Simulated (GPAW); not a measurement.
# Core-hole calculation of the Al K edge in AlHO2 (delta-AlOOH, Pmn2_1), part 2 of 2

Aim: the near-edge shape at the Al K edge of AlHO2 (delta-AlOOH, Pmn2_1), and what the core hole does to it.

GPAW 26.7.0; X-ray absorption from dipole matrix elements to empty bands, plane-wave PAW LDA.

So far. Step 5 (Spectrum with FCH, Al atom 1): Main maxima below 24 eV (height): 0.9 eV (0.23), 3.6 eV (4.37) and 6.7 eV (2.09).  Step 5 (Spectrum with FCH, Al atom 1): The hole costs E(hole) − E(ground) = 1557.18 eV, and the lowest empty level of the hole cell on the spectrum's mesh lies at 10.31 eV, which puts the zero at 1567.49 eV. One term is added: -13.88 eV, since the hole is spin-paired here and a spin-polarised one costs that much less in the free atom (computed apart).

**6. Spectrum with HCH, Al atom 1**

The holes are 6.3 Å apart. The data set carries half a charge, which charge=0 leaves uncompensated but for the background. Half a hole is Slater's transition state, a compromise that weakens the attraction. After the field has converged, empty bands are computed with the density fixed and the dipole matrix elements are summed.

Changed against the first core-hole run: core hole from full to half.

Input file xas.py:

```python
import numpy as np
from ase import Atoms
from ase.parallel import parprint, paropen
from gpaw import GPAW, PW, FermiDirac, Mixer, MixerDif, setup_paths
from gpaw.test import gen
setup_paths.insert(0, '.')
gen('Al', name='hch1s', xcname='LDA', corehole=(1, 0, 0.5), write_xml=True)
from gpaw.mpi import world
world.barrier()

atoms = Atoms('Al8O16H8',
    cell=[[0, 4.22417, 4.71247],
     [0, -4.22417, 4.71247],
     [5.66406, -4.22417, 0]],
    scaled_positions=[[0.51245, 0.98755, 0.25],
     [0.01245, 0.48755, 0.25],
     [0.26245, 0.23755, 0.75],
     [0.76245, 0.73755, 0.75],
     [0.36255, 0.63745, 0],
     [0.86255, 0.13745, 0],
     [0.11255, 0.88745, 0.5],
     [0.61255, 0.38745, 0.5],
     [0.0511, 0.8019, 0.25],
     [0.5511, 0.3019, 0.25],
     [0.8011, 0.0519, 0.75],
     [0.3011, 0.5519, 0.75],
     [0.1769, 0.1761, 0],
     [0.6769, 0.6761, 0],
     [0.9269, 0.4261, 0.5],
     [0.4269, 0.9261, 0.5],
     [0.45235, 0.70365, 0.25],
     [0.95235, 0.20365, 0.25],
     [0.20235, 0.95365, 0.75],
     [0.70235, 0.45365, 0.75],
     [0.57865, 0.07735, 0],
     [0.07865, 0.57735, 0],
     [0.32865, 0.32735, 0.5],
     [0.82865, 0.82735, 0.5],
     [0.7166, 0.2668, 0.25],
     [0.2166, 0.7668, 0.25],
     [0.4666, 0.5168, 0.75],
     [0.9666, 0.0168, 0.75],
     [0.6418, 0.8416, 0],
     [0.1418, 0.3416, 0],
     [0.3918, 0.0916, 0.5],
     [0.8918, 0.5916, 0.5]],
    pbc=True)
atoms.calc = calc = GPAW(legacy_gpaw=True, mode=PW(500), xc='LDA', setups={0: 'hch1s'},
    kpts={'size': (3, 3, 3), 'gamma': True}, occupations=FermiDirac(0.02),
    charge=0, mixer=Mixer(0.1, 5, 50), maxiter=150,
    convergence={'density': 0.0001}, txt='scf.txt')
energy = atoms.get_potential_energy() + calc.get_reference_energy()
ef = calc.get_fermi_level()
out = dict(energy=energy, fermi=ef, forces=atoms.get_forces().tolist())
parprint(f'all-electron energy {energy:.4f} eV, Fermi level {ef:.4f} eV')
ev = np.array([[calc.get_eigenvalues(k, s) for k in range(len(calc.get_ibz_k_points()))] for s in range(calc.get_number_of_spins())])
out['homo'], out['lumo'], out['counts'] = ev[ev < ef].max(), ev[ev > ef].min(), sorted(set((ev < ef).sum((0, 2)).tolist()))
out['filled'] = (ev[:, 0] < ef).sum(1).tolist()

from ase.units import Ha
from gpaw.xas import dipole_matrix_elements
nb = int(calc.get_number_of_electrons() / 2) + 137
top, nb = nb, nb + 8 + nb // 12
nscf = calc.fixed_density(kpts={'size': (3, 3, 3), 'gamma': True}, nbands=nb,
    convergence={'bands': top, 'eigenstates': 1e-5}, maxiter=60, txt='nscf.txt')
cell = atoms.cell.array
ops = [cell.T @ U.T @ np.linalg.inv(cell.T) for U in nscf.wfs.kd.symmetry.op_scc]
filled = [64]  # bands filled in the ground state, by spin
E = np.arange(-6, 34, 0.1)
fwhm = np.interp(E, [4, 25], [0.9, 3.5])
Y, X, zero, highest = 0, 0, 1e9, 1e9
for spin in range(nscf.get_number_of_spins()):
    wfs = nscf.wfs
    A = dipole_matrix_elements(wfs.setups[0])
    eps = np.zeros((wfs.kd.nibzkpts, nb))
    d = np.zeros((3, A.shape[1], wfs.kd.nibzkpts, nb), complex)
    for kpt in wfs.kpt_u:
        if kpt.s == spin and 0 in kpt.P_ani:
            eps[kpt.k] = kpt.eps_n * Ha
            d[:, :, kpt.k] = (kpt.weight * wfs.nspins / 2) ** 0.5 * np.inner(A, kpt.P_ani[0])
    world.sum(eps)
    world.sum(d)
    T = np.einsum('amkn,bmkn->abkn', d, d.conj()).real
    T = sum(np.einsum('ai,ijkn,bj->abkn', R, T, R) for R in ops) / len(ops)
    empty = np.ones_like(eps, bool) & (np.arange(nb) >= filled[spin])
    zero, highest = min(zero, eps[empty].min()), min(highest, eps[:, top - 1].min())
    lines = [(eps, T, empty)] if spin == 0 else lines + [(eps, T, empty)]
for eps, T, empty in lines:
    f = np.einsum('aakn->akn', T).reshape(3, -1)
    x = eps.ravel() - zero
    w = np.interp(x, E, fwhm) / 2.35482
    g = np.exp(-0.5 * ((E[:, None] - x) / w) ** 2) / (w * (2 * np.pi) ** 0.5)
    Y = Y + (f * empty.ravel()) @ g.T
    X = X + (f * ~empty.ravel()) @ g.T
out.update(E=E.round(2).tolist(), xas=Y.tolist(), xes=X.tolist(), zero=zero, valid=highest - zero, nk=len(eps), nb=nb)
for i in range(0, len(E), 10):
    parprint(f'{E[i]:7.2f}', *(f'{v:10.3e}' for v in Y[:, i]))
import json
with paropen('out.json', 'w') as f:
    json.dump(out, f)
```

Started as:

```
OMP_NUM_THREADS=1 mpirun -n 4 gpaw python xas.py
```

Run time: 3.9 min. Hardware: 4 MPI ranks of Arm Neoverse V2, shared host; peak memory 0.61 GiB.

| E (eV) | first run | this run |
| --- | --- | --- |
| -2.0 | 0.00 | 0.00 |
| -1.0 | 0.00 | 0.00 |
| 0.0 | 0.03 | 0.00 |
| 1.0 | 0.22 | 0.05 |
| 2.0 | 0.12 | 0.20 |
| 3.0 | 2.58 | 0.99 |
| 4.0 | 3.79 | 1.95 |
| 5.0 | 1.45 | 1.30 |
| 6.0 | 1.91 | 1.60 |
| 7.0 | 2.06 | 2.24 |
| 8.0 | 1.67 | 2.64 |
| 9.0 | 1.06 | 2.04 |
| 10.0 | 0.69 | 1.28 |
| 11.0 | 0.48 | 0.72 |
| 12.0 | 0.33 | 0.49 |
| 13.0 | 0.36 | 0.55 |
| 14.0 | 0.44 | 0.60 |
| 15.0 | 0.49 | 0.63 |
| 16.0 | 0.51 | 0.61 |
| 17.0 | 0.50 | 0.57 |
| 18.0 | 0.50 | 0.57 |
| 19.0 | 0.52 | 0.59 |
| 20.0 | 0.53 | 0.61 |
| 21.0 | 0.52 | 0.60 |
| 22.0 | 0.50 | 0.58 |
| 23.0 | 0.49 | 0.57 |
| 24.0 | 0.51 | 0.58 |
| 25.0 | 0.54 | 0.61 |
| 26.0 | 0.56 | 0.64 |
| 27.0 | 0.55 | 0.63 |
| 28.0 | 0.49 | 0.56 |

The scaled spectrum changes by 48 % r.m.s. Another feature, at 8.0 eV (2.64), becomes the highest below 16 eV; the one at 3.6 eV (4.37) is now at 3.9 eV (1.96).

**7. With and without the hole**

Both curves are counted from their own zero, so only the shift of weight within the empty states shows.

| E (eV) | no hole | FCH |
| --- | --- | --- |
| -2.0 | 0.00 | 0.00 |
| -1.0 | 0.00 | 0.00 |
| 0.0 | 0.00 | 0.03 |
| 1.0 | 0.01 | 0.22 |
| 2.0 | 0.05 | 0.12 |
| 3.0 | 0.44 | 2.58 |
| 4.0 | 0.93 | 3.79 |
| 5.0 | 0.81 | 1.45 |
| 6.0 | 0.82 | 1.91 |
| 7.0 | 1.16 | 2.06 |
| 8.0 | 1.87 | 1.67 |
| 9.0 | 2.68 | 1.06 |
| 10.0 | 2.65 | 0.69 |
| 11.0 | 1.69 | 0.48 |
| 12.0 | 0.92 | 0.33 |
| 13.0 | 0.85 | 0.36 |
| 14.0 | 0.87 | 0.44 |
| 15.0 | 0.86 | 0.49 |
| 16.0 | 0.86 | 0.51 |
| 17.0 | 0.75 | 0.50 |
| 18.0 | 0.67 | 0.50 |
| 19.0 | 0.69 | 0.52 |
| 20.0 | 0.74 | 0.53 |
| 21.0 | 0.73 | 0.52 |
| 22.0 | 0.70 | 0.50 |
| 23.0 | 0.66 | 0.49 |
| 24.0 | 0.65 | 0.51 |
| 25.0 | 0.69 | 0.54 |
| 26.0 | 0.77 | 0.56 |
| 27.0 | 0.79 | 0.55 |
| 28.0 | 0.73 | 0.49 |

With each curve scaled to its own mean, the area from −2 to 6 eV with the hole is 9.1 against 2.6, and the centre of weight from −1 to 20 eV moves by -2.9 eV: the hole pulls the absorber's empty states down.

**8. Runs not followed above**

These runs aren't followed: redraws of a spectrum that repeat one shown, runs with a planted fault or a state judged unsound, or a program's part that gave no sound spectrum.

| program | step | status | elapsed |
| --- | --- | --- | --- |
| GPAW | spectrum with FCH | converged | 3.8 min |

**9. What came out**

| Quantity | Value |
| --- | --- |
| absorber and edge | Al K, atom 1 of the ground-state input (counted from 1) |
| surroundings | 2 O at 1.86 Å, 1 O at 1.88 Å, 2 O at 1.96 Å and 1 O at 2.03 Å (distorted octahedral, site symmetry m) |
| highest intensity below 16 eV | 3.6 eV above the zero, height 4.37 |
| photon energy of the zero, with the added terms | 1553.6 eV (raw 1567.5 eV; LDA puts this hole about 7 eV below PBE, itself good to a few eV) |

In words: The Al K edge of atom 1, with 2 O at 1.86 Å, 1 O at 1.88 Å, 2 O at 1.96 Å and 1 O at 2.03 Å (distorted octahedral, site symmetry m), has its highest intensity of the first 16 eV at 3.6 eV above the zero, near 1557 eV in photon energy (LDA puts this hole about 7 eV below PBE, itself good to a few eV), 4.4 times the mean level of the first 20 eV (Gaussian full width 0.9 eV up to 4 eV, rising linearly to 3.5 eV at 25 eV). With each curve scaled to its own mean, the area from −2 to 6 eV with the hole is 9.1 against 2.6, and the centre of weight from −1 to 20 eV moves by -2.9 eV: the hole pulls the absorber's empty states down. Changing the core hole from full to half alters the shape by 48 % r.m.s., so the choice matters here. At the Al K edge of atom 1 polarisation matters most near 3.3 eV, where the curves differ by 3.0 on this scale. The holes are only 6.3 Å apart, so the shape is probably not converged with cell size; no larger cell was run here. The mesh is coarse (0.38 Å⁻¹ between points), so small maxima may be mesh ripples. The structure is a published determination, not relaxed.

[Logs are printed without paths, hosts, clocks, repeated set-up lines and the standing remarks that a program may print on its own settings, such as how far it seeks lower states.]

[Hosts, paths, dates, database ids (printed as entryN), source tags and the programs' standing remarks are cut or masked in the printed files.]

[Lists of maxima count a maximum above −3 eV only where it reaches 4 % of the highest in the window and stands out from its surroundings by 2 % of it (1.5 % where it reaches 55 %); shoulders and weaker maxima are passed over, and of the rest the first, up to two pre-edge ones and the few strongest are named.]
